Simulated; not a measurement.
The system is CrAgS2, space group R3m.

The structure is trigonal, space group R3m (No. 160). Conventional cell: a = 3.497 Å, b = 3.497 Å, c = 20.481 Å, α = 90.00°, β = 90.00°, γ = 120.00°. Cr has 6 S at 2.39 to 2.45 Å nearest. Ag has 4 S at 2.36 to 2.71 Å nearest. Nearest to S lie 1 Ag at 2.36 Å and 3 Cr at 2.39 Å. Nearest to S lie 3 Cr at 2.45 Å and 3 Ag at 2.71 Å. Farther neighbours and most contacts between anions are not listed.

```cif
data_structure
_symmetry_space_group_name_H-M 'P 1'
_symmetry_Int_Tables_number 1
_cell_length_a 7.1194
_cell_length_b 7.1194
_cell_length_c 7.1194
_cell_angle_alpha 28.438
_cell_angle_beta 28.438
_cell_angle_gamma 28.438
_cell_volume 72.32
loop_
_atom_site_label
_atom_site_type_symbol
_atom_site_fract_x
_atom_site_fract_y
_atom_site_fract_z
_atom_site_occupancy
Cr1 Cr 0.00000 0.00000 0.00000 1
Ag2 Ag 0.15600 0.15600 0.15600 1
S3 S 0.27130 0.27130 0.27130 1
S4 S 0.73410 0.73410 0.73410 1
```

Computed with an electronic-structure code: PBEsol with U = 3.5 eV on Cr d; plane-wave spin-polarised DFT, collinear, PAW, self-consistent single point; PAW set soft_1. Run with cutoff 420 eV, 10×10×10 k-mesh, Fermi-Dirac occupations, smearing width 0.05 eV, initial order ferro +, supercell matrix ([1, 0, 0], [0, 1, 0], [0, 0, 1]), start orbitals atoms, PAW set soft 1, starting moments 3 0 0 0 μB. The run is spin-polarised. Functional: PBEsol with U = 3.5 eV on Cr d. The cell is a database entry; whether it is the phase that this substance takes at low temperature was not checked, so the results belong to this structure alone.

The database entry behind the starting cell differs from later determinations by our own check (c about 0.3 % short), so it need not match the best structure at ambient conditions.

What does the calculation give for the site moment?

The site moments add up to 2.63 μB, near the cell's 3.00 μB; the rest lies between the atoms. Of the site moment by atom, the largest in size is 2.93 μB, on Cr1.

Site moment by atom:

```csv
atom,site moment (μB)
Cr1,2.93
Ag2,-0.02
S3,-0.16
S4,-0.12
```

Measured cost: 17 s on 4 threads of Arm Neoverse V1, shared host (SCF, PBEsol+U, spin-polarised, CrAgS2, 4 atoms, k-mesh 10×10×10, cutoff 420 eV).

[Logs and program files are shortened in this print: banners, set-up blocks, solver, clock and traceback lines can be left out without a mark of their own.]

[Logs are printed without paths, hosts, clocks, repeated set-up lines and the standing remarks that a program may print on its own settings, such as how far it seeks lower states.]

[Hosts, paths, dates, database ids (printed as entryN), source tags and the programs' standing remarks are cut or masked in the printed files.]

[Where a cell is said to come from a database of computed structures, the database is the Materials Project.]
